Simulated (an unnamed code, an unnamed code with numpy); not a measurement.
# How the level of theory moves the band edges of Th3N4

Wanted: gap, extrema and masses of Th3N4 under several levels of theory at one cell.

Main program and level: unnamed code; DFT PBEsol, scalar-relativistic, plane waves, PAW, in the first sound run; inputs show where later runs differ.

In doubt: masses and optical values from hybrid runs of this build are listed as unsure (step 5), which bears on masses.

### Step 1. Set-up

Symmetry: R-3m, No. 166, trigonal system. Conventional cell: a = 3.875 Å, b = 3.875 Å, c = 27.390 Å, α = 90.00°, β = 90.00°, γ = 120.00°. Th has 6 N at 2.53 Å nearest. Th has 7 N at 2.31 to 2.91 Å nearest. Nearest to N lie 6 Th at 2.53 to 2.91 Å. Nearest to N lie 4 Th at 2.31 to 2.47 Å. Farther neighbours and most contacts between anions are not listed.

As a file:

```xyz
7
Lattice="1.9375 1.1186 9.1300 -1.9375 1.1186 9.1300 0.0000 -2.2372 9.1300" Properties=species:S:1:pos:R:3 pbc="T T T"
Th    1.9375    1.1186    9.1300
Th    0.0000    0.0000    6.0833
Th    0.0000    0.0000   21.3067
N     0.0000    0.0000   10.3151
N     0.0000    0.0000   17.0749
N     0.0000    0.0000    3.6155
N     0.0000    0.0000   23.7745
```

### Step 2. Run at the given cell

The cell keeps its given size, so that the results do not carry the functional's error in volume. The ions relax in it.

Contents of input.yaml:

```yaml
crystal:
  lattice:
    - [1.9375, 1.118616, 9.13]
    - [-1.9375, 1.118616, 9.13]
    - [0.0, -2.237232, 9.13]
  atoms:
    - { symbol: Th, position: [1.0, 0.0, 0.0] }
    - { symbol: Th, position: [0.2221, 0.2221, 0.2221] }
    - { symbol: Th, position: [0.7779, 0.7779, 0.7779] }
    - { symbol: "N", position: [0.3766, 0.3766, 0.3766] }
    - { symbol: "N", position: [0.6234, 0.6234, 0.6234] }
    - { symbol: "N", position: [0.132, 0.132, 0.132] }
    - { symbol: "N", position: [0.868, 0.868, 0.868] }
kpoints:
  mp_grid: { grid: [9, 9, 9] }
hamiltonian:
  xc: pbesol
scf:
  occupations: { method: gaussian, width: 0.02 }
output:
  forces: true
  stress: true
  eigenvalues: true
  populations: true
  write_density: true
  write_potential: true
  elf: true
  volumetric_format: npy
relax:
  adjacent_minimum: "off"
  f_tol: 0.001
  max_steps: 60
```

Started as:

```console
> dft run input.yaml --threads 4 --pin off --max-ram 9216MiB --backend cpu --events-out ev --progress --plain --runs-dir out
```

Numbers of over 12 decimals in the logs are rounded to 6 here.

The program printed:

```text
[...]
- { symbol: N, position: [0.623138, 0.623138, 0.623138] }
    - { symbol: N, position: [0.132748, 0.132748, 0.132748] }
    - { symbol: N, position: [0.867252, 0.867252, 0.867252] }
--- Löwdin populations: 7 sites ---
  site symbol       q [e]
     0     Th     11.2606
     1     Th     11.2563
     2     Th     11.2563
     3      N      5.6095
     4      N      5.6095
     5      N      5.4376
     6      N      5.4376
  spilling = 0.002366 (of n_electrons = 56.000000)
[key lines of the parts left out:]
SCF converged after 2 iterations
Free energy (F): -40694.022833 eV
Fermi energy:    14.374845 eV
P = ⅓ Tr σ = -3.9984 GPa (-39.984 kbar)
```

The job ended after 32 s (4 threads of Intel Xeon 6975P-C (Granite Rapids), shared host; peak memory 0.72 GiB).

The steps of the relaxation:

```
step  energy less that of the first step (eV)  largest force component (eV/Å)
   1                                   0.0000                          0.1497
   2                                  -0.0011                          0.1558
   3                                  -0.0039                          0.0490
   4                                  -0.0039                          0.0765
   5                                  -0.0042                          0.0055
   6                                  -0.0042                          0.0002
   7                                  -0.0042                          0.0002
```

Forces are held to the 12 operations that the run works with; a distortion that breaks them can't arise in this run.

The atoms that moved most (Å):

```
atom     dx     dy      dz  length
  N7  0.000  0.000  -0.020   0.020
  N6  0.000  0.000   0.020   0.020
 Th2  0.000  0.000  -0.010   0.010
 Th3  0.000  0.000   0.010   0.010
  N5  0.000  0.000  -0.007   0.007
  N4  0.000  0.000   0.007   0.007
```

Numbers from this step:

```
free energy                         : -40694.0228 eV
pressure                            : -3.998 GPa
energy per atom                     : -5813.4318 eV
volume per atom                     : 16.96 Å³/atom
VBM k                               : 0, 0.3333, -0.3333
CBM k                               : 0.1111, -0.3333, -0.3333
gap on the ground-state mesh        : 1.408 eV
direct gap on the ground-state mesh : 1.837 eV
```

The relaxation ends 0.6 meV an atom lower, with a largest force component of 1.5e-4 eV/Å.

### Step 3. Effective masses

The curvature is taken from levels at small steps around each extremum, in 13 directions and at two step lengths.

Contents of input.yaml:

```yaml
crystal:
  lattice:
    - [1.9374998731, 1.1186160733, 9.13]
    - [-1.9374998731, 1.1186160733, 9.13]
    - [0.0, -2.2372321466, 9.13]
  atoms:
    - { symbol: Th, position: [1.0, 0.0, 0.0] }
    - { symbol: Th, position: [0.2217405447, 0.2217405447, 0.2217405447] }
    - { symbol: Th, position: [0.7782594553, 0.7782594553, 0.7782594553] }
    - { symbol: "N", position: [0.3768617915, 0.3768617915, 0.3768617915] }
    - { symbol: "N", position: [0.6231382085, 0.6231382085, 0.6231382085] }
    - { symbol: "N", position: [0.1327483166, 0.1327483166, 0.1327483166] }
    - { symbol: "N", position: [0.8672516834, 0.8672516834, 0.8672516834] }
kpoints:
  mp_grid: { grid: [9, 9, 9] }
hamiltonian:
  xc: pbesol
scf:
  occupations: { method: gaussian, width: 0.01 }
  n_extra_bands: 13
output:
  eigenvalues: true
  eigenstates:
    kpoints:
      - [0.0, -0.5, -0.5]
      - [0.002466901, -0.502466901, -0.5]
      - [0.001424266, -0.498575734, -0.502848532]
      - [0.011624677, -0.488375323, -0.488375323]
      - [0.002751471, -0.500737254, -0.502014217]
      - [0.000737254, -0.502751471, -0.497985783]
      - [0.009964251, -0.493524475, -0.491780112]
      - [-0.006475525, -0.509964251, -0.508219888]
      [... 151 more points cut here ...]
checkpoint:
  read: start.run
  write: ck
  compress: false
  write_wavefunctions: false
  write_every: 100000
```

The program printed:

```text
Warning: checkpoint.read: basis.xc_grid differs: saved 2, current 1 (points along each axis for each point of the dense box; where the key is left out runs that use forces, runs that use the stress, dielectric runs by a finite field, finite-displacement phonons, runs of phonons.displacement_patterns under a GGA or a meta-GGA, phonons by method: dfpt, dielectric runs by the response, runs on support functions, runs on [...]
[...]
--- Band table (eV; the first three rows and the last of 85) ---
  k-point 0: bands = [... 24 lower, 11.2933, 12.5853, 12.5853, 13.0724, 15.4019, 15.7731, 16.0375, 16.0375, ... 9 higher]
  k-point 1: bands = [... 24 lower, 11.8944, 12.2827, 12.5907, 12.9621, 15.4988, 15.5911, 16.1735, 16.3716, ... 9 higher]
  k-point 2: bands = [... 24 lower, 12.0960, 12.3084, 12.6590, 12.8461, 15.2726, 15.8201, 16.4754, 16.4871, ... 9 higher]
  k-point 84: bands = [... 24 lower, 11.8530, 12.3579, 12.6157, 12.9512, 15.6285, 15.9633, 16.2460, 16.2818, ... 9 higher]
[key lines of the parts left out:]
SCF converged after 2 iterations
Free energy (F): -40694.022830 eV
Fermi energy:    14.374744 eV
```

Run time: 8.1 s. Hardware: 4 threads; peak memory 0.71 GiB; 31 s of CPU time.

Numbers from this step:

```
gap                             : 1.388 eV
least direct gap at the extrema : 1.825 eV
```

Principal masses from central differences at 0.008 and 0.03 1/Å; none where several bands meet, where no mass tensor could be fitted or where the gap at the point is too small for a parabola. Band extrema:

```
      band            point  k1      k2       k3  valleys in the zone  degeneracy  E - E_VBM (eV)  direct gap there (eV)  m1 (m_e)  m2 (m_e)  m3 (m_e)  DOS mass of one valley (m_e)  conductivity mass (m_e)  non-parabolicity (1/eV)
conduction                F   0    -0.5     -0.5                    3           1           1.388                  2.092     0.499     0.703      4.42                          1.16                    0.821                        -
   valence  (0,-0.66,-0.34)   0  0.3405  -0.3405                    6           1               0                  1.825     0.613     0.892      15.8                          2.05                     1.07                        -
   valence                Γ   0       0        0                    1           1         -0.6009                  2.329     0.484      1.03      1.04                         0.803                     0.75                        -
```

The refined gap is 1.388 eV, 19 meV under the value on the ground-state mesh, which misses an extremum. Spin–orbit coupling is left out, and with these heavy atoms it can move the edges and change the masses.

### Step 4. Ground state, HSE06

This step: DFT HSE06, scalar-relativistic, plane waves, PAW (unnamed code).

Contents of input.yaml:

```yaml
crystal:
  lattice:
    - [1.9374998731, 1.1186160733, 9.13]
    - [-1.9374998731, 1.1186160733, 9.13]
    - [0.0, -2.2372321466, 9.13]
  atoms:
    - { symbol: Th, position: [1.0, 0.0, 0.0] }
    - { symbol: Th, position: [0.2217405447, 0.2217405447, 0.2217405447] }
    - { symbol: Th, position: [0.7782594553, 0.7782594553, 0.7782594553] }
    - { symbol: "N", position: [0.3768617915, 0.3768617915, 0.3768617915] }
    - { symbol: "N", position: [0.6231382085, 0.6231382085, 0.6231382085] }
    - { symbol: "N", position: [0.1327483166, 0.1327483166, 0.1327483166] }
    - { symbol: "N", position: [0.8672516834, 0.8672516834, 0.8672516834] }
kpoints:
  mp_grid: { grid: [6, 6, 6] }
hamiltonian:
  xc: hse06
scf:
  occupations: { method: gaussian, width: 0.01 }
output:
  forces: true
  stress: true
  eigenvalues: true
  populations: true
```

The program printed:

```text
[...]
k-point 2: bands = [... 24 lower, 11.7181, 12.0777, 12.2667, 12.4625, 15.8874, 17.0570, 17.2762, 17.7913, ... 3 higher]
  k-point 31: bands = [... 24 lower, 11.6080, 12.1593, 12.2441, 12.2441, 16.4223, 16.9141, 16.9141, 17.1544, ... 3 higher]
--- Löwdin populations: 7 sites ---
  site symbol       q [e]
     0     Th     11.1006
     1     Th     11.1019
     2     Th     11.1019
     3      N      5.7187
     4      N      5.7187
     5      N      5.5445
     6      N      5.5445
  spilling = 0.003022 (of n_electrons = 56.000000)
[key lines of the parts left out:]
Free energy (F): -41254.982938 eV
Fermi energy:    14.492971 eV
P = ⅓ Tr σ = -1.9955 GPa (-19.955 kbar)
```

The job ended after 1.9 min (4 threads; peak memory 5.1 GiB; 6.4 min of CPU time).

Numbers from this step:

```yaml
free_energy: -41254.9829 eV
pressure: -1.995 GPa
energy_per_atom: -5893.5690 eV
cbm_k: 0, -0.5, -0.5
gap_on_the_ground_state_mesh: 2.412 eV
direct_gap_on_the_ground_state_mesh: 2.884 eV
```

At this level the gap is 2.41 eV on the k-mesh of the self-consistent run, which can miss the band edges.

### Step 5. Hybrid levels at the extrema, HSE06

Exact exchange costs far more for each k-point, so these levels are solved only at the extrema found before and at a few neighbours for the electron mass.

Changes to input.yaml since step 4:

```diff
@@ -19,6 +19,15 @@
   occupations: { method: gaussian, width: 0.01 }
+  n_extra_bands: 7
 output:
-  forces: true
-  stress: true
   eigenvalues: true
-  populations: true
+  eigenstates:
+    kpoints:
+      - [0.0, -0.5, -0.5]
+      - [0.0, 0.340527035, -0.340527035]
+      - [0.0, 0.0, 0.0]
+      - [0.040760071, -0.469171215, -0.469264152]
+      - [-0.000193554, -0.490885203, -0.509386727]
+      - [-0.018788125, -0.531319658, -0.53133068]
+      - [-0.040760071, -0.530828785, -0.530735848]
+      - [0.000193554, -0.509114797, -0.490613273]
+      - [0.018788125, -0.468680342, -0.46866932]
```

The program printed:

```text
[...]
Crystal: 7 atoms, lattice volume = 118.726 Å³
Basis set: ecut = 420 eV, 2335 PW (Γ), FFT grids on a1−a3, a2−a3, a3
Bands: 35, of which v1, the nominal top of the filled ones, is band 28 counted from 1 (27 counted from 0)
Symmetry: 12 space group operations
[...]
k-points: 32 of 216
[...]
Fermi energy:    14.492934 eV
[...]
--- Band table (eV; the first three rows and the last of 32) ---
  k-point 0: bands = [... 24 lower, 10.6405, 12.1463, 12.1463, 12.7622, 16.2314, 16.6770, 16.6800, 16.6800, ... 3 higher]
  k-point 1: bands = [... 24 lower, 11.5492, 11.6961, 12.1577, 12.5247, 16.0848, 16.4851, 17.0601, 17.3797, ... 3 higher]
  k-point 2: bands = [... 24 lower, 11.7180, 12.0777, 12.2666, 12.4624, 15.8875, 17.0570, 17.2762, 17.7913, ... 3 higher]
  k-point 31: bands = [... 24 lower, 11.6079, 12.1592, 12.2440, 12.2440, 16.4223, 16.9141, 16.9141, 17.1544, ... 3 higher]
[key lines of the parts left out:]
Free energy (F): -41254.982937 eV
```

It took 5.3 min on 4 threads; peak memory 5.6 GiB; 19 min of CPU time.

This step gave:

```
gap : 2.411 eV
```

From the run's Fermi level; bands 1 to 28 are filled. Levels at the listed points:

```
      k1       k2       k3  band 26 (eV)  band 27 (eV)  band 28 (eV)  band 29 (eV)  band 30 (eV)  band 31 (eV)
       0     -0.5     -0.5        -2.198        -1.991         -1.99         1.206         2.712          3.04
       0   0.3405  -0.3405        -2.494        -2.013        -1.205         1.667         2.239         2.618
       0        0        0        -2.347        -2.347        -1.731         1.738         2.184         2.187
  0.0408  -0.4692  -0.4693        -2.214        -1.989        -1.985         1.214         2.709         3.041
-2.00e-4  -0.4909  -0.5094        -2.183        -1.999        -1.992         1.211         2.707         3.041
 -0.0188  -0.5313  -0.5313        -2.203        -1.992        -1.992         1.207         2.713         3.042
 -0.0408  -0.5308  -0.5307        -2.214        -1.989        -1.985         1.214         2.709         3.041
 2.00e-4  -0.5091  -0.4906        -2.183        -1.999        -1.992         1.211         2.707         3.041
  0.0188  -0.4687  -0.4687        -2.203        -1.992        -1.992         1.207         2.713         3.042
```

The gap goes from 1.39 eV at the first level to 2.41 eV, as exact exchange lowers the filled states against the empty ones.

### Step 6. The levels side by side

This step: a comparison of the levels above (unnamed code with numpy post-processing).

Conductivity masses. Electrons: from the curvature at the edge. Holes: thermal values at 300 K, over all valleys and branches. Hybrid rows hold curvatures from a few points. CPU times add up the ground-state, band and mass runs of each level on shared hosts; where the first level's ground state is a relaxation, they do not compare like with like.

```
      level  gap (eV)                    VBM  CBM  electron conductivity mass (mₑ)  hole conductivity mass (mₑ)  CPU (s)
PBEsol, PAW     1.388  k = (0, -0.66, -0.34)    F                            0.821                          1.1      226
 HSE06, PAW     2.411           Γ–S2 at 1.00    F                            0.764                            -     1534
```

### Step 7. Outcome

```json
{
 "PBEsol, PAW": "gap 1.39 eV, k = (0, -0.66, -0.34) to F, electron conductivity mass 0.821 mₑ",
 "HSE06, PAW": "gap 2.41 eV, Γ–S2 at 1.00 to F, electron conductivity mass 0.764 mₑ"
}
```

The electron mass moves less than the gap (0.76 to 0.82 mₑ), so the choice among these levels matters little for it. The hybrid's mass rests on level differences of a few meV at one step length, so it is rough. At the common cell the levels leave pressures from -4.0 to -2.0 GPa; each relaxed on its own would give another gap. All levels share one cell, so the differences come from the level of theory, and a little from the coarser k-mesh of the hybrid.

[Launcher and loader lines and one remark on files are left out of these logs.]

[Logs are printed without paths, hosts, clocks, repeated set-up lines and the standing remarks that a program may print on its own settings, such as how far it seeks lower states.]

[Hosts, paths, dates, database ids (printed as entryN), source tags and the programs' standing remarks are cut or masked in the printed files.]
